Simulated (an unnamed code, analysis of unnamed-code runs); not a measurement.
# KAuF4 (I4/mcm): the host for defect calculations, part 3 of 3

Aim: the runs on the perfect crystal KAuF4 (I4/mcm) that a defect calculation needs first.

unnamed code; plane-wave PAW DFT, PBEsol; relaxation of the host's cell and atoms (the session's first sound run).

So far. Step 3 (Dielectric tensors of the host): The principal values of the electronic dielectric tensor are 2.29, 2.29 and 2.43. The principal values of the static dielectric tensor are 4.58, 4.58 and 4.68.

## (7) Defect free supercell relaxed from displaced atoms

This step: plane-wave PAW DFT, PBEsol; relaxation of the defect-free supercell from random displacements, a test of the host's stability (unnamed code).

Input file pristine.rattled/input.yaml:

```yaml
crystal:
  lattice:
    - [6.0505001831, 6.0505001831, 0.0]
    - [-6.0505001831, 6.0505001831, 0.0]
    - [0.0, 0.0, 11.3334568362]
  atoms:
    - { symbol: K, position: [0.0, 0.0, 0.75] }
    - { symbol: K, position: [0.0, 0.5, 0.25] }
    - { symbol: K, position: [0.5, 0.0, 0.25] }
    - { symbol: K, position: [0.5, 0.5, 0.75] }
    - { symbol: K, position: [0.0, 0.0, 0.25] }
    - { symbol: K, position: [0.0, 0.5, 0.75] }
    - { symbol: K, position: [0.5, 0.0, 0.75] }
    - { symbol: K, position: [0.5, 0.5, 0.25] }
    - { symbol: Au, position: [0.25, 0.25, 0.5] }
    - { symbol: Au, position: [0.25, 0.75, 0.0] }
    - { symbol: Au, position: [0.75, 0.25, 0.0] }
    - { symbol: Au, position: [0.75, 0.75, 0.5] }
    - { symbol: Au, position: [0.25, 0.25, 0.0] }
    - { symbol: Au, position: [0.25, 0.75, 0.5] }
    - { symbol: Au, position: [0.75, 0.25, 0.5] }
    - { symbol: Au, position: [0.75, 0.75, 0.0] }
    - { symbol: F, position: [0.0892347567, 0.25, 0.6194486248] }
    - { symbol: F, position: [0.0892347567, 0.75, 0.1194486248] }
    - { symbol: F, position: [0.5892347567, 0.25, 0.1194486248] }
    - { symbol: F, position: [0.5892347567, 0.75, 0.6194486248] }
    - { symbol: F, position: [0.0892347567, 0.25, 0.3805513752] }
    - { symbol: F, position: [0.0892347567, 0.75, 0.8805513752] }
    - { symbol: F, position: [0.5892347567, 0.25, 0.8805513752] }
    - { symbol: F, position: [0.5892347567, 0.75, 0.3805513752] }
    - { symbol: F, position: [0.4107652433, 0.25, 0.3805513752] }
    - { symbol: F, position: [0.4107652433, 0.75, 0.8805513752] }
    - { symbol: F, position: [0.9107652433, 0.25, 0.8805513752] }
    - { symbol: F, position: [0.9107652433, 0.75, 0.3805513752] }
    - { symbol: F, position: [0.25, 0.4107652433, 0.8805513752] }
    - { symbol: F, position: [0.25, 0.9107652433, 0.3805513752] }
    - { symbol: F, position: [0.75, 0.4107652433, 0.3805513752] }
    - { symbol: F, position: [0.75, 0.9107652433, 0.8805513752] }
    - { symbol: F, position: [0.4107652433, 0.25, 0.6194486248] }
    - { symbol: F, position: [0.4107652433, 0.75, 0.1194486248] }
    - { symbol: F, position: [0.9107652433, 0.25, 0.1194486248] }
    - { symbol: F, position: [0.9107652433, 0.75, 0.6194486248] }
    - { symbol: F, position: [0.25, 0.4107652433, 0.1194486248] }
    - { symbol: F, position: [0.25, 0.9107652433, 0.6194486248] }
    - { symbol: F, position: [0.75, 0.4107652433, 0.6194486248] }
    - { symbol: F, position: [0.75, 0.9107652433, 0.1194486248] }
    - { symbol: F, position: [0.25, 0.0892347567, 0.1194486248] }
    - { symbol: F, position: [0.25, 0.5892347567, 0.6194486248] }
    - { symbol: F, position: [0.75, 0.0892347567, 0.6194486248] }
    - { symbol: F, position: [0.75, 0.5892347567, 0.1194486248] }
    - { symbol: F, position: [0.25, 0.0892347567, 0.8805513752] }
    - { symbol: F, position: [0.25, 0.5892347567, 0.3805513752] }
    - { symbol: F, position: [0.75, 0.0892347567, 0.3805513752] }
    - { symbol: F, position: [0.75, 0.5892347567, 0.8805513752] }
basis:
  ecutwfc: 420
  xc_grid: 2
hamiltonian:
  xc: pbesol
kpoints:
  mp_grid: { grid: [1, 1, 1] }
scf:
  occupations: { method: fermi_dirac, width: 0.01 }
  max_iter: 80
output:
  forces: true
relax:
  f_tol: 0.01
  max_steps: 120
  random_displacement: { amplitude: 0.08, seed: 57 }
checkpoint:
  write: "../pristine.rattled.run"
  compress: false
  write_wavefunctions: false
  write_every: 100000
```

The run is started by

```bash
$ dft run input.yaml --threads 4 --pin off --max-ram 7536MiB --backend cpu --events-out ev --progress --plain --runs-dir out
```

Numbers of over 12 decimals in the logs are rounded to 6 here.

What it wrote:

```text
[...]
Crystal: 48 atoms, lattice volume = 829.803 Å³
Basis set: ecut = 420 eV, 16165 PW (Γ), exchange–correlation on 120×120×160 points (8 copies of the dense FFT grid, shifted against one another)
Bands: 272, of which v1, the nominal top of the filled ones, is band 224 counted from 1 (223 counted from 0)
Symmetry: 1 space group operations
k-points: 1
[...]
SCF iter   1: F=—  HF=-141794.010685 eV  |F-HF|=—  |Δ(HF+E_count)|=         —  Δρ=1.12e-2  dr2=6.11e-1  ethr=1.77e-3  ⟨swp⟩=6.0  Hψ=1027  notcnv=0  defer=11
[...]
SCF iter   8: F=-141793.863947 eV  HF=-141793.863947 eV  |F-HF|=3.49e-7  |Δ(HF+E_count)|=   4.06e-7  Δρ=1.01e-5  dr2=8.33e-7  ethr=5.58e-10  ⟨swp⟩=3.0  Hψ=959  notcnv=0
SCF 1 converged in 8 iterations: F = -141793.863947 eV  dr2 = 8.33e-7
[...]
relax step   1: F+E_penalty+E_count = -141793.86394712 eV  Δ(F+E_penalty+E_count) = +0.000e0 eV  max|allowed force component| = 3.716e0 eV/Å  Δτ_max = 0.0000 Å  (8 SCF iters, dr2 threshold 2.50e-6 eV, accepted)
[...]
relax step   2: F+E_penalty+E_count = -141795.27471593 eV  Δ(F+E_penalty+E_count) = -1.411e0 eV  max|allowed force component| = 6.526e-1 eV/Å  Δτ_max = 0.1506 Å  (8 SCF iters, dr2 threshold 1.00e-4 eV, accepted)
relax step   3: F+E_penalty+E_count = -141795.38262304 eV  Δ(F+E_penalty+E_count) = -1.079e-1 eV  max|allowed force component| = 1.383e-2 eV/Å  Δτ_max = 0.0845 Å  (7 SCF iters, dr2 threshold 2.66e-5 eV, accepted)
relax step   4: F+E_penalty+E_count = -141795.38262602 eV  Δ(F+E_penalty+E_count) = -2.981e-6 eV  max|allowed force component| = 1.386e-2 eV/Å  Δτ_max = 0.0000 Å  (4 SCF iters, accepted)
relax step   5: F+E_penalty+E_count = -141795.38385136 eV  Δ(F+E_penalty+E_count) = -1.225e-3 eV  max|allowed force component| = 1.606e-3 eV/Å  Δτ_max = 0.0240 Å  (8 SCF iters, accepted)
SCF iter   1: F=—  HF=-141795.385133 eV  |F-HF|=—  |Δ(HF+E_count)|=         —  Δρ=1.32e-3  dr2=2.83e-3  ethr=6.76e-6  ⟨swp⟩=3.0  Hψ=498  notcnv=0  defer=40
[...]
SCF iter   7: F=-141795.383948 eV  HF=-141795.383948 eV  |F-HF|=1.76e-8  |Δ(HF+E_count)|=   2.94e-8  Δρ=2.38e-6  dr2=3.66e-8  ethr=2.23e-11  ⟨swp⟩=3.0  Hψ=719  notcnv=0
SCF 6 converged in 7 iterations: F = -141795.383948 eV  dr2 = 3.66e-8
relax step   6: F+E_penalty+E_count = -141795.38394768 eV  Δ(F+E_penalty+E_count) = -9.632e-5 eV  max|allowed force component| = 1.252e-3 eV/Å  Δτ_max = 0.0103 Å  (7 SCF iters, accepted)
SCF converged after 7 iterations
Free energy (F): -141795.383948 eV
[...]
Internal energy: -141795.383948 eV  (E = F + TS)
E sigma→0 (E₀):  -141795.383948 eV
Fermi energy:    3.837330 eV
[...]
--- Forces (eV/Å), atoms counted from 1 ---
  atom   1  K     -0.00010689     0.00006649    -0.00080503
  atom   2  K      0.00002662    -0.00009689     0.00025067
  atom   3  K      0.00027317    -0.00012551     0.00038776
  atom   4  K      0.00007905     0.00043429    -0.00107144
  atom   5  K     -0.00084275    -0.00000951     0.00048552
  atom   6  K     -0.00012383     0.00010781    -0.00000651
  atom   7  K     -0.00003686     0.00017694    -0.00010397
  atom   8  K      0.00031851     0.00002332     0.00026740
  atom   9  Au     0.00016824     0.00119086    -0.00030519
  atom  10  Au     0.00052882    -0.00088028     0.00086396
  atom  11  Au     0.00012043     0.00041408    -0.00096822
  atom  12  Au    -0.00028943     0.00125144    -0.00058198
  atom  13  Au    -0.00039204    -0.00069985    -0.00010386
  atom  14  Au     0.00080232    -0.00012266    -0.00107611
  atom  15  Au     0.00018088     0.00070685     0.00084605
  atom  16  Au    -0.00019823     0.00028250    -0.00061965
  atom  17  F     -0.00004142    -0.00057128    -0.00004346
  atom  18  F      0.00001063     0.00017147     0.00002163
  atom  19  F     -0.00052119    -0.00002964     0.00055393
  atom  20  F      0.00072135    -0.00054322     0.00035478
  atom  21  F      0.00062756     0.00049018    -0.00064230
  atom  22  F      0.00015459     0.00065484    -0.00057316
  atom  23  F      0.00008842    -0.00015113     0.00051132
  atom  24  F      0.00026149     0.00001848     0.00029461
  atom  25  F     -0.00020184    -0.00028570     0.00054197
  atom  26  F     -0.00002859     0.00063397    -0.00035571
  atom  27  F     -0.00013968    -0.00092217     0.00015429
  atom  28  F     -0.00014569    -0.00034595     0.00020772
  atom  29  F     -0.00028279     0.00035162     0.00003649
  atom  30  F     -0.00044592     0.00026231    -0.00006874
  atom  31  F     -0.00023112     0.00000134    -0.00003139
  atom  32  F      0.00026221    -0.00081264     0.00083612
  atom  33  F     -0.00083170    -0.00108287     0.00005052
  atom  34  F     -0.00020163    -0.00031426    -0.00008232
  atom  35  F      0.00000567    -0.00020317     0.00001293
  atom  36  F      0.00038580    -0.00020628    -0.00008828
  atom  37  F      0.00026913     0.00022250     0.00018493
  atom  38  F     -0.00029682     0.00033707     0.00050319
  atom  39  F      0.00045190    -0.00086695    -0.00048844
  atom  40  F     -0.00038536    -0.00043206    -0.00031185
  atom  41  F      0.00046405     0.00003858    -0.00010704
  atom  42  F      0.00014305    -0.00019737     0.00045545
  atom  43  F      0.00010584     0.00004136    -0.00039202
  atom  44  F      0.00011899     0.00000225    -0.00026764
  atom  45  F     -0.00008742     0.00026369     0.00025773
  atom  46  F     -0.00069266    -0.00003221     0.00043840
  atom  47  F     -0.00024563     0.00008858     0.00045581
  atom  48  F      0.00020014     0.00069569     0.00013007
  max |Σ_I F_I| component: 8.93e-6 eV/Å
--- Relaxed structure (6 steps of the walk, 6 accepted, 0 SCFs on fresh bases) ---
  F+E_penalty+E_count = -141795.38394768 eV   max|allowed force component| = 1.252e-3 eV/Å
  atoms:
    - { symbol: K, position: [0.000645, -0.000279, 0.751004] }
    - { symbol: K, position: [0.000640, 0.499704, 0.250957] }
    - { symbol: K, position: [0.500658, -0.000274, 0.250844] }
    - { symbol: K, position: [0.500619, 0.499704, 0.750882] }
    - { symbol: K, position: [0.000683, -0.000306, 0.250987] }
    - { symbol: K, position: [0.000590, 0.499750, 0.750930] }
    - { symbol: K, position: [0.500642, -0.000273, 0.750871] }
    - { symbol: K, position: [0.500592, 0.499724, 0.250808] }
    - { symbol: Au, position: [0.250656, 0.249706, 0.500928] }
    - { symbol: Au, position: [0.250603, 0.749733, 0.000907] }
    - { symbol: Au, position: [0.750702, 0.249728, 0.000905] }
    - { symbol: Au, position: [0.750577, 0.749723, 0.500902] }
    - { symbol: Au, position: [0.250641, 0.249715, 0.000892] }
    - { symbol: Au, position: [0.250633, 0.749690, 0.500910] }
    - { symbol: Au, position: [0.750617, 0.249737, 0.500889] }
    - { symbol: Au, position: [0.750642, 0.749735, 0.000924] }
    - { symbol: F, position: [0.090072, 0.249727, 0.620512] }
    - { symbol: F, position: [0.089855, 0.749745, 0.120369] }
    - { symbol: F, position: [0.589567, 0.249667, 0.120069] }
    - { symbol: F, position: [0.589469, 0.749807, 0.620090] }
    - { symbol: F, position: [0.089329, 0.249714, 0.381905] }
    - { symbol: F, position: [0.089433, 0.749663, 0.881765] }
    - { symbol: F, position: [0.589939, 0.249741, 0.881450] }
    - { symbol: F, position: [0.589788, 0.749679, 0.381468] }
    - { symbol: F, position: [0.411246, 0.249704, 0.381340] }
    - { symbol: F, position: [0.411349, 0.749690, 0.881446] }
    - { symbol: F, position: [0.911842, 0.249802, 0.881738] }
    - { symbol: F, position: [0.911689, 0.749666, 0.381712] }
    - { symbol: F, position: [0.250711, 0.410538, 0.881490] }
    - { symbol: F, position: [0.250719, 0.910619, 0.381587] }
    - { symbol: F, position: [0.750517, 0.410568, 0.381490] }
    - { symbol: F, position: [0.750599, 0.910694, 0.881614] }
    - { symbol: F, position: [0.411986, 0.249710, 0.619954] }
    - { symbol: F, position: [0.411762, 0.749788, 0.120058] }
    - { symbol: F, position: [0.911470, 0.249715, 0.120352] }
    - { symbol: F, position: [0.911365, 0.749794, 0.620336] }
    - { symbol: F, position: [0.250535, 0.410781, 0.120112] }
    - { symbol: F, position: [0.250548, 0.910644, 0.620214] }
    - { symbol: F, position: [0.750714, 0.410808, 0.620115] }
    - { symbol: F, position: [0.750799, 0.910672, 0.120244] }
    - { symbol: F, position: [0.250556, 0.088891, 0.120296] }
    - { symbol: F, position: [0.250555, 0.588754, 0.620227] }
    - { symbol: F, position: [0.750729, 0.088910, 0.620294] }
    - { symbol: F, position: [0.750687, 0.588785, 0.120233] }
    - { symbol: F, position: [0.250735, 0.088649, 0.881668] }
    - { symbol: F, position: [0.250725, 0.588731, 0.381602] }
    - { symbol: F, position: [0.750543, 0.088681, 0.381657] }
    - { symbol: F, position: [0.750481, 0.588790, 0.881609] }
```

Wall time 7.5 s (4 threads of AMD EPYC 9R45, shared host); peak memory 1 GiB.

Relaxation path:

```csv
step,energy less that of the first step (eV),largest force component (eV/Å)
1,0.0000,3.7155
2,-1.4108,0.6526
3,-1.5187,0.0138
4,-1.5187,0.0139
5,-1.5199,0.0016
6,-1.5200,0.0013
```

The relaxation ends 32 meV an atom lower than the displaced start, with a largest force component of 0.0013 eV/Å.

## (8) What came out

```yaml
primitive_cell_vectors_lengths: 7.100, 7.100, 7.100 Å
electronic_dielectric_constant: principal values (2.29, 2.29, 2.43)
static_dielectric_constant: principal values (4.58, 4.58, 4.68)
gap_on_the_k_mesh_of_the_response_run_pbesol: 2.47 eV
supercell_relaxed_in_its_symmetry_less_the_displaced_and_relaxed_one: 0.000 eV
energy_an_atom_at_the_zone_centre_alone_less_that_on_the_dense_mesh: -0.001 eV
```

Step 7: The energy fell by 1.520 eV from the randomly displaced start; against the sites as typed, F21 ends farthest off, by 0.01 Å, once the mean shift is taken out. The displaced cell ends within 0.01 eV of the symmetric one relaxed in its symmetry, so no lower structure shows in this supercell. The k-mesh can miss the band edges, so this gap is an upper bound at this level. All at zero temperature.

[Logs are printed without paths, hosts, clocks, repeated set-up lines and the standing remarks that a program may print on its own settings, such as how far it seeks lower states.]

[Hosts, paths, dates, database ids (printed as entryN), source tags and the programs' standing remarks are cut or masked in the printed files.]

[Runs of the host that timed out are not shown.]

[For some hosts the program warned that the k-mesh of the response run may be too coarse for force constants and the static dielectric constant; such warnings are not always shown.]
